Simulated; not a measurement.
**λ, α²F and ρ(T) of YbAs (Fm-3m)**

How good a conductor is YbAs (Fm-3m) when only phonons scatter, and how much computing does the answer need?

Method: DFT PBE, scalar-relativistic, plane waves, PAW.

Experimental background.

“Thermal Properties of Heavy Fermion Compound YbP” (2001, arxiv:cond-mat/0107085) quotes from earlier work for YbAs (earlier literature measurement): Sommerfeld coefficient γ (electronic specific heat coefficient) 270 mJ/(mol K²).

Report form: the programs' logs are mostly left out.

### 1. The structure

The structure is cubic, space group Fm-3m (No. 225). The conventional cell has a = 5.698 Å, b = 5.698 Å, c = 5.698 Å, α = 90.00°, β = 90.00°, γ = 90.00°. Yb has 6 As at 2.85 Å nearest. As has 6 Yb at 2.85 Å nearest. Farther neighbours are not listed.

### 2. Relaxing cell and atoms

Lattice constant and positions set the bands and the force constants, so the cell is relaxed first.

Input file input.yaml:

```yaml
crystal:
  lattice:
    - [0.0, 2.849, 2.849]
    - [2.849, 0.0, 2.849]
    - [2.849, 2.849, 0.0]
  atoms:
    - { symbol: Yb, position: [0.0, 0.0, 0.0] }
    - { symbol: As, position: [0.5, 0.5, 0.5] }
kpoints:
  mp_grid: { grid: [10, 10, 10] }
hamiltonian:
  xc: pbe
scf:
  occupations: { method: gaussian, width: 0.1 }
output:
  forces: true
  stress: true
  eigenvalues: true
  write_density: true
  write_potential: true
  elf: true
  volumetric_format: npy
relax:
  adjacent_minimum: "off"
  f_tol: 0.005
  max_steps: 80
  cell: { stress_tol: 0.05 }
```

The run is started by

```console
$ dft run input.yaml --threads 4 --pin off --max-ram 10240MiB --backend cpu --events-out ev --progress --plain --runs-dir out
```

It took 4.6 s on 4 threads of Arm Neoverse V2, shared host; peak memory 0.41 GiB.

Step by step:

| step | energy less that of the first step (eV) | largest force component (eV/Å) | pressure (GPa) | volume (Å³) |
| --- | --- | --- | --- | --- |
| 1 | 0.0000 | 0.0000 | 3.65 | 46.25 |
| 2 | -0.0159 | 0.0000 | -2.04 | 50.84 |
| 3 | -0.0286 | 0.0000 | -0.19 | 49.09 |
| 4 | -0.0287 | 0.0000 | 0.01 | 48.92 |
| 5* | -0.0291 | 0.0000 | 0.02 | 48.92 |

Relaxation steps marked * repeat the geometry before them on a plane-wave basis chosen anew for their cell, so energy and pressure can jump there.

The run keeps the 48 symmetry operations that it works with, so distortions that break them were not tested.

| conventional cell, symmetrised | before | after | change |
| --- | --- | --- | --- |
| a (Å) | 5.698 | 5.806 | +1.9 % |
| b (Å) | 5.698 | 5.806 | +1.9 % |
| c (Å) | 5.698 | 5.806 | +1.9 % |
| volume (Å³/atom) | 23.12 | 24.46 | +5.8 % |

Final coordinates:

```xyz
2
Lattice="0.0000 2.9028 2.9028 2.9028 0.0000 2.9028 2.9028 2.9028 0.0000" Properties=species:S:1:pos:R:3 pbc="T T T"
Yb    0.0000    0.0000    0.0000
As    2.9028    2.9028    2.9028
```

This step gave:

| Quantity | Value |
| --- | --- |
| pressure | 0.01717 GPa |
| volume per atom | 24.46 Å³ |
| metallic on mesh | yes |
| gap on the k-mesh | 0 eV |

Valence density in the ac plane of the conventional cell at fractional y = 0.000, with atoms of Yb and As within 0.2 Å of it. It is the smooth field of the valence electrons, not physical close to the nuclei.

Ten steps, logarithmic in the rise over the least value, from '0' (0 e/Å³) to '9' (33 e/Å³), each cell a mean:
```
9731014786210258
6420012453100135
2100001111000012
0000000000000000
1100000110000001
2210002342100012
6421014786200136
9621026998410158
8621025897310147
5310013564200124
1100001221000011
0000000000000000
1000000111000001
4210001222100023
8620013664210147
9841015896210269
```
Columns run along a (5.8 Å), rows up along c (5.8 Å), edges of the conventional cell, whose origin can differ from the input's. Atoms in or near the plane, at fractional coordinates: Yb at (0.00, 0.00), Yb at (0.50, 0.50), As at (0.50, 0.00), As at (0.00, 0.50).

ELF in the ac plane of the conventional cell at fractional y = 0.000, with atoms of Yb and As within 0.2 Å of it. It is the smooth field of the valence electrons, not physical close to the nuclei.

Ten even steps from '_' (0.08) to '@' (0.78), each cell a mean:
```
@@@@**..++%%**--::++%%##::--%%@@
@@##--__++%%%%****##%%##....++%%
==::____--##%%%%%%%%%%++..__..--
::......::--++++++++==::......::
####**==..____......____::++####
%%%%%%**..__--****==..__==%%%%%%
==**%%##..::##@@@@@@==..++%%##++
..==%%##::==@@@@%%@@**..++%%**::
::++%%##::--%%@@@@@@**..++%%**--
**##%%##....++%%@@##--__++%%%%**
%%%%%%++..__..--==::____--##%%%%
++++==::......::::......::--++++
....____::++########**==..____..
**==..__==%%%%%%%%%%%%**..__--**
@@@@==..++%%##++==**%%##..::##@@
%%@@**..++%%**::..==%%##::==@@@@
```
Columns run along a (5.8 Å), rows up along c (5.8 Å), edges of the conventional cell, whose origin can differ from the input's. Atoms in or near the plane, at fractional coordinates: Yb at (0.00, 0.00), Yb at (0.50, 0.50), As at (0.50, 0.00), As at (0.00, 0.50).

Electrostatic potential energy in the ac plane of the conventional cell at fractional y = 0.000, with atoms of Yb and As within 0.2 Å of it. With pseudopotentials it is smooth inside the atoms' cores, unlike the true potential.

Ten even steps from '_' (-53 eV) to '@' (25 eV), each cell a mean:
```
__..++##%%##**@@@@##**####**--__
::==**##%%##********##%%%%##++--
****##%%%%%%########%%%%%%%%##**
##%%%%%%%%%%%%%%%%%%%%%%%%%%%%##
##%%%%%%%%%%########%%%%%%%%%%##
****##%%%%##**++==++##%%%%%%##**
%%****%%%%**==....--++##%%##**##
@@%%**####**::____..==##%%##**@@
@@##**####**--____..++##%%##**@@
****##%%%%##++--::==**##%%##****
####%%%%%%%%##******##%%%%%%####
%%%%%%%%%%%%%%####%%%%%%%%%%%%%%
####%%%%%%%%%%####%%%%%%%%%%####
==++##%%%%%%##******##%%%%##**++
..--++##%%##**##%%****%%%%**==..
__..==##%%##**@@@@%%**####**::__
```
Columns run along a (5.8 Å; values clipped at the 3rd and 97th percentile), rows up along c (5.8 Å), edges of the conventional cell, whose origin can differ from the input's. Atoms in or near the plane, at fractional coordinates: Yb at (0.00, 0.00), Yb at (0.50, 0.50), As at (0.50, 0.00), As at (0.00, 0.50).

The largest force is now zero by symmetry and the largest stress component 0.017 GPa, small enough for phonons.

### 3. Phonons by linear response: q 2×2×2, k 6×6×6

Couplings are defined for a stable lattice alone, so phonons come first.

Input file input.yaml:

```yaml
crystal:
  lattice:
    - [0.0, 2.9027677777, 2.9027677777]
    - [2.9027677777, 0.0, 2.9027677777]
    - [2.9027677777, 2.9027677777, 0.0]
  atoms:
    - { symbol: Yb, position: [0.0, 0.0, 0.0] }
    - { symbol: As, position: [0.5, 0.5, 0.5] }
kpoints:
  mp_grid: { grid: [6, 6, 6] }
hamiltonian:
  xc: pbe
scf:
  occupations: { method: methfessel_paxton, width: 0.2 }
output:
  eigenvalues: true
phonons:
  method: dfpt
  qmesh: [2, 2, 2]
  temperatures: { t_max: 1000, t_step: 50 }
  qpath:
    path:
      - [[0.0, 0.0, 0.0], [0.5, 0.0, 0.5], [0.625, 0.25, 0.625]]
      - [[0.375, 0.375, 0.75], [0.0, 0.0, 0.0], [0.5, 0.5, 0.5], [0.5, 0.25, 0.75], [0.5, 0.0, 0.5]]
    npoints: 10
```

Run time: 13 s. Hardware: 4 threads; peak memory 0.57 GiB.

Numbers from this step:

| Item | Value |
| --- | --- |
| zero point energy | 0.04239 eV/cell |
| share of imaginary modes in the plain interpolation between solved wavevectors | 0 |
| highest frequency, solved or plainly interpolated | 166.2 cm⁻¹ |
| Debye temperature (second moment) | 224 K |

Solved on the 2×2×2 mesh alone; all other wavevectors are interpolated. Phonon branches along the path, in cm⁻¹:

| point | branch 1 | branch 2 | branch 3 | branch 4 | branch 5 | branch 6 |
| --- | --- | --- | --- | --- | --- | --- |
| Γ | 0 | 0 | 0 | 161 | 161 | 161 |
| halfway | 41 | 41 | 97 | 143 | 160 | 160 |
| X | 60 | 60 | 83 | 161 | 161 | 166 |
| halfway | 65 | 68 | 82 | 158 | 159 | 165 |
| U | 75 | 77 | 84 | 151 | 155 | 164 |
| jump to K | 75 | 77 | 84 | 151 | 155 | 164 |
| halfway | 45 | 76 | 90 | 142 | 149 | 160 |
| Γ | 0 | 0 | 0 | 161 | 161 | 161 |
| halfway | 57 | 57 | 73 | 150 | 150 | 156 |
| L | 90 | 90 | 112 | 133 | 133 | 146 |
| halfway | 80 | 82 | 100 | 138 | 152 | 154 |
| W | 72 | 72 | 97 | 140 | 162 | 162 |
| halfway | 64 | 78 | 80 | 153 | 161 | 165 |
| X | 60 | 60 | 83 | 161 | 161 | 166 |

Lowest modes at the softest wavevector of the mesh. The modes at q = (0.500, 0.500, 0.000) (shares of kinetic energy by element, %):

| mode | frequency (cm⁻¹) | Yb % | As % |
| --- | --- | --- | --- |
| 1 | 60.4 | 74 | 26 |
| 2 | 60.4 | 74 | 26 |
| 3 | 83.3 | 79 | 21 |
| 4 | 161.1 | 26 | 74 |
| 5 | 161.1 | 26 | 74 |
| 6 | 166.2 | 21 | 79 |

Displacements in mode 2 (60.4 cm⁻¹), the largest set to 1, in the home cell:
```
Yb1  1.00  0.00  0.00
As2 -0.90  0.00  0.00
```

Displacements in mode 6 (166.2 cm⁻¹), the largest set to 1, in the home cell:
```
Yb1  0.00  0.00  0.34
As2  0.00  0.00 -1.00
```

Among the solved wavevectors the lowest mode, translations apart, is 60.4 cm⁻¹, so these are real on this k mesh.

### 4. Electron–phonon run: q 2×2×2, k 6×6×6, scattering 8×8×8

A first run on coarse meshes.

input.yaml, as its differences from that of step 3:

```diff
@@ -25 +25,6 @@
     npoints: 10
+  electrical_resistivity:
+    mesh: [8, 8, 8]
+    temperatures: [20.0, 50.0, 77.0, 100.0, 150.0, 200.0, 300.0, 400.0, 600.0, 800.0]
+  superconductivity: { mesh: [8, 8, 8], eliashberg_equations: false }
+  electron_occupations: "off"
```

The job ended after 44 s (4 threads; peak memory 0.74 GiB).

This step gave:

```
resistivity at 300 K                 : 13.47 μΩ cm
coupling constant λ                  : 0.1273
density of states at the Fermi level : 1.797 states/eV a spin and cell
log mean phonon energy ħω_log        : 12.66 meV
transport coupling constant λ_tr     : 0.1702, 0.1702, 0.1702 (xx, yy, zz)
Drude plasma energy                  : 3.586, 3.586, 3.586 eV (xx, yy, zz)
resistivity times mean free path     : 10.86, 10.86, 10.86 × 10⁻¹⁶ Ω m² (xx, yy, zz)
second-moment phonon energy ħω₂      : 14.86 meV
coupling λ by branch                 : 0.0243, 0.0193, 0.0177, 0.0279, 0.0217, 0.0164 (branches by rank of frequency)
```

Some points of the scattering mesh along the symmetry lines, up to three branches each (those of largest λ), at most 39 rows; the frequencies are those of the scattering step, which can differ from the solved and plainly interpolated ones; single rows converge slowly. Mode couplings:

| q1 | q2 | q3 | branch | ħω (meV) | λ_q | half width (meV) |
| --- | --- | --- | --- | --- | --- | --- |
| 0.25 | 0 | 0.25 | 1 | 5.13 | 0.0389 | 0.00578 |
| 0.25 | 0 | 0.25 | 2 | 5.13 | 0.0389 | 0.00578 |
| 0.25 | 0 | 0.25 | 4 | 17.72 | 0.0544 | 0.0965 |
| 0.5 | 0 | 0.5 | 1 | 7.49 | 0.0371 | 0.0117 |
| 0.5 | 0 | 0.5 | 2 | 7.49 | 0.0371 | 0.0117 |
| 0.5 | 0 | 0.5 | 4 | 19.97 | 0.0229 | 0.0515 |
| 0.375 | 0.375 | 0.75 | 2 | 9.52 | 0.0278 | 0.0142 |
| 0.375 | 0.375 | 0.75 | 3 | 10.42 | 0.0345 | 0.0212 |
| 0.375 | 0.375 | 0.75 | 5 | 19.17 | 0.0298 | 0.0618 |
| 0.125 | 0.125 | 0.25 | 1 | 3.82 | 0.0759 | 0.00624 |
| 0.125 | 0.125 | 0.25 | 4 | 18.75 | 0.0253 | 0.0503 |
| 0.125 | 0.125 | 0.25 | 5 | 19.24 | 0.0383 | 0.0799 |
| 0.25 | 0.25 | 0.25 | 4 | 18.66 | 0.0162 | 0.0319 |
| 0.25 | 0.25 | 0.25 | 5 | 18.66 | 0.0162 | 0.0319 |
| 0.25 | 0.25 | 0.25 | 6 | 19.4 | 0.0316 | 0.0671 |
| 0.5 | 0.5 | 0.5 | 3 | 13.85 | 0.019 | 0.0206 |
| 0.5 | 0.5 | 0.5 | 4 | 16.54 | 0.017 | 0.0263 |
| 0.5 | 0.5 | 0.5 | 6 | 18.06 | 0.0343 | 0.0632 |
| 0.5 | 0.25 | 0.75 | 1 | 8.95 | 0.0344 | 0.0155 |
| 0.5 | 0.25 | 0.75 | 2 | 8.95 | 0.0344 | 0.0155 |
| 0.5 | 0.25 | 0.75 | 4 | 17.38 | 0.0539 | 0.0919 |
| 0.5 | 0 | 0.5 | 1 | 7.49 | 0.0371 | 0.0117 |
| 0.5 | 0 | 0.5 | 2 | 7.49 | 0.0371 | 0.0117 |
| 0.5 | 0 | 0.5 | 4 | 19.97 | 0.0229 | 0.0515 |

By its own test the run is not converged in the mesh. λ = 0.127 and 13.5 μΩ cm at 300 K. The run's own test puts 54 % between its two finest meshes on the component of the resistivity at 300 K that moves most, so it is not converged. By the run's own test λ moves by 26 % between its two finest scattering meshes.

### 5. Coupling and resistivity: q 2×2×2, k 6×6×6, scattering 12×12×12

The next rung changes the scattering mesh, which samples the Fermi surface.

input.yaml, as its differences from that of step 4:

```diff
@@ -26,5 +26,4 @@
   electrical_resistivity:
-    mesh: [8, 8, 8]
+    mesh: [12, 12, 12]
     temperatures: [20.0, 50.0, 77.0, 100.0, 150.0, 200.0, 300.0, 400.0, 600.0, 800.0]
-  superconductivity: { mesh: [8, 8, 8], eliashberg_equations: false }
-  electron_occupations: "off"
+  superconductivity: { mesh: [12, 12, 12] }
```

Run time: 82 s. Hardware: 4 threads; peak memory 1.8 GiB.

This step gave:

* resistivity at 300 K: 12.54 μΩ cm
* coupling constant λ: 0.1599
* density of states at the Fermi level: 1.773 states/eV a spin and cell
* log mean phonon energy ħω_log: 12.9 meV
* transport coupling constant λ_tr: 0.1858, 0.1858, 0.1858 (xx, yy, zz)
* Drude plasma energy: 3.996, 3.996, 3.996 eV (xx, yy, zz)
* resistivity times mean free path: 9.355, 9.355, 9.355 × 10⁻¹⁶ Ω m² (xx, yy, zz)
* second-moment phonon energy ħω₂: 15.11 meV
* coupling λ by branch: 0.029, 0.0236, 0.02, 0.0379, 0.0281, 0.0214 (branches by rank of frequency)

By its own test the run is not converged in the mesh. λ = 0.160 and 12.5 μΩ cm at 300 K, against 0.127 and 13.5 in the run with q 2×2×2, k 6×6×6, scattering 8×8×8 (+25.6 % and -6.9 %). The run's own test puts 22 % between its two finest meshes on the component of the resistivity at 300 K that moves most, more than that change. By the run's own test λ moves by 27 % between its two finest scattering meshes.

### 6. Coupling and resistivity, another input

A looser SCF threshold would shorten the ground state.

input.yaml, as its differences from that of step 5:

```diff
@@ -14,2 +14,4 @@
   occupations: { method: methfessel_paxton, width: 0.2 }
+  max_iter: 80
+  convergence: { dr2_threshold: 0.0001 }
 output:
@@ -26,4 +28,4 @@
   electrical_resistivity:
-    mesh: [12, 12, 12]
+    mesh: [8, 8, 8]
     temperatures: [20.0, 50.0, 77.0, 100.0, 150.0, 200.0, 300.0, 400.0, 600.0, 800.0]
-  superconductivity: { mesh: [12, 12, 12] }
+  electron_occupations: "off"
```

It took 42 s on 4 threads; peak memory 0.75 GiB.

The run finished. A setting was moved off its sound value on purpose, so it serves as a test and not as the result.

The fault put into the input: a loose SCF threshold.

The input has a loose SCF threshold; the first mend is to tighten the threshold, since response needs a precise density.

### 7. Deformation potentials: norm-conserving files, Fermi–Dirac smearing of 0.1 eV

The exported deformation potentials allow the same Gaussian double-delta sums that other programs print.

This step: DFT PBE, scalar-relativistic, plane waves, norm-conserving pseudopotentials.

input.yaml, the sections that differ from step 6:

```yaml
kpoints:
  mp_grid: { grid: [12, 12, 12] }
hamiltonian:
  xc: pbe
  pseudopotentials: { kind: nc }
scf:
  occupations: { method: fermi_dirac, width: 0.1 }
  n_extra_bands: 14
phonons:
  method: dfpt
  qmesh: [2, 2, 2]
  temperatures: { t_max: 1000, t_step: 50 }
  qpath:
    path:
      - [[0.0, 0.0, 0.0], [0.5, 0.0, 0.5], [0.625, 0.25, 0.625]]
      - [[0.375, 0.375, 0.75], [0.0, 0.0, 0.0], [0.5, 0.5, 0.5], [0.5, 0.25, 0.75], [0.5, 0.0, 0.5]]
    npoints: 10
  electron_phonon_deformation_potentials: { window_half_width: 2.5 }
# crystal, output: as in step 6
```

It took 0.03 s on 4 threads; peak memory 0.064 GiB.

The program refused the input before any cycle.

The program's message: “Error: no pseudopotential record for Yb at <dir> Nothing was run.
  By this build's list the table `kind: nc`, `accuracy: standard` of `hamiltonian.pseudopotentials` has no Yb in this build's library. …”

### 8. Resistivity: q 3×3×3, k 9×9×9, scattering 12×12×12

The next rung changes the q mesh, which sets the reach of the force constants and couplings; the k mesh of the density and its response.

This step: DFT PBE, scalar-relativistic, plane waves, PAW.

input.yaml, the sections that differ from step 7:

```yaml
kpoints:
  mp_grid: { grid: [9, 9, 9] }
hamiltonian:
  xc: pbe
scf:
  occupations: { method: methfessel_paxton, width: 0.2 }
phonons:
  method: dfpt
  qmesh: [3, 3, 3]
  temperatures: { t_max: 1000, t_step: 50 }
  qpath:
    path:
      - [[0.0, 0.0, 0.0], [0.5, 0.0, 0.5], [0.625, 0.25, 0.625]]
      - [[0.375, 0.375, 0.75], [0.0, 0.0, 0.0], [0.5, 0.5, 0.5], [0.5, 0.25, 0.75], [0.5, 0.0, 0.5]]
    npoints: 10
  electrical_resistivity:
    mesh: [12, 12, 12]
    temperatures: [20.0, 50.0, 77.0, 100.0, 150.0, 200.0, 300.0, 400.0, 600.0, 800.0]
  superconductivity: { mesh: [12, 12, 12] }
# crystal, output: as in step 7
```

The job ended after 3.7 min (4 threads; peak memory 3.4 GiB).

Numbers from this step:

* zero point energy: 0.04195 eV/cell
* highest frequency, solved or plainly interpolated: 165 cm⁻¹
* Debye temperature (second moment): 222 K
* resistivity at 300 K: 12.59 μΩ cm
* coupling constant λ: 0.1637
* density of states at the Fermi level: 1.745 states/eV a spin and cell
* transport coupling constant λ_tr: 0.1897, 0.1897, 0.1897 (xx, yy, zz)
* Drude plasma energy: 4.025, 4.025, 4.025 eV (xx, yy, zz)
* resistivity times mean free path: 9.359, 9.359, 9.359 × 10⁻¹⁶ Ω m² (xx, yy, zz)
* second-moment phonon energy ħω₂: 14.92 meV
* coupling λ by branch: 0.0293, 0.0244, 0.0203, 0.0398, 0.0288, 0.0212 (branches by rank of frequency)

By its own test the run is not converged in the mesh. λ = 0.164 and 12.6 μΩ cm at 300 K, against 0.160 and 12.5 in the run with q 2×2×2, k 6×6×6, scattering 12×12×12 (+2.4 % and +0.4 %). By the run's own test λ moves by 28 % between its two finest scattering meshes.

### 9. Resistivity: q 4×4×4, k 12×12×12, scattering 16×16×16

The next rung changes the q mesh, which sets the reach of the force constants and couplings; the k mesh of the density and its response; the scattering mesh, which samples the Fermi surface.

input.yaml, the sections that differ from step 8:

```yaml
kpoints:
  mp_grid: { grid: [12, 12, 12] }
phonons:
  method: dfpt
  qmesh: [4, 4, 4]
  temperatures: { t_max: 1000, t_step: 50 }
  qpath:
    path:
      - [[0.0, 0.0, 0.0], [0.5, 0.0, 0.5], [0.625, 0.25, 0.625]]
      - [[0.375, 0.375, 0.75], [0.0, 0.0, 0.0], [0.5, 0.5, 0.5], [0.5, 0.25, 0.75], [0.5, 0.0, 0.5]]
    npoints: 10
  electrical_resistivity:
    mesh: [16, 16, 16]
    temperatures: [20.0, 50.0, 77.0, 100.0, 150.0, 200.0, 300.0, 400.0, 600.0, 800.0]
  superconductivity: { mesh: [16, 16, 16] }
# crystal, hamiltonian, scf, output: as in step 8
```

Elapsed: 18 min, on 4 threads; peak memory 7.6 GiB.

Numbers from this step:

```yaml
zero_point_energy: 0.04186 eV/cell
highest_frequency_solved_or_plainly_interpolated: 165.1 cm⁻¹
resistivity_at_300_k: 12.49 μΩ cm
coupling_constant_lambda: 0.164
density_of_states_at_the_fermi_level: 1.705 states/eV a spin and cell
log_mean_phonon_energy_omega_log: 12.37 meV
transport_coupling_constant_lambda_tr: 0.1857, 0.1857, 0.1857 (xx, yy, zz)
drude_plasma_energy: 3.99, 3.99, 3.99 eV (xx, yy, zz)
resistivity_times_mean_free_path: 9.459, 9.459, 9.459 × 10⁻¹⁶ Ω m² (xx, yy, zz)
second_moment_phonon_energy_omega: 14.71 meV
coupling_lambda_by_branch: 0.0308, 0.0247, 0.0204, 0.0401, 0.0278, 0.0203 (branches by rank of frequency)
```

(Continued in part 2 of 2.)

[Logs are printed without paths, hosts, clocks, repeated set-up lines and the standing remarks that a program may print on its own settings, such as how far it seeks lower states.]

[Hosts, paths, dates, database ids (printed as entryN), source tags and the programs' standing remarks are cut or masked in the printed files.]
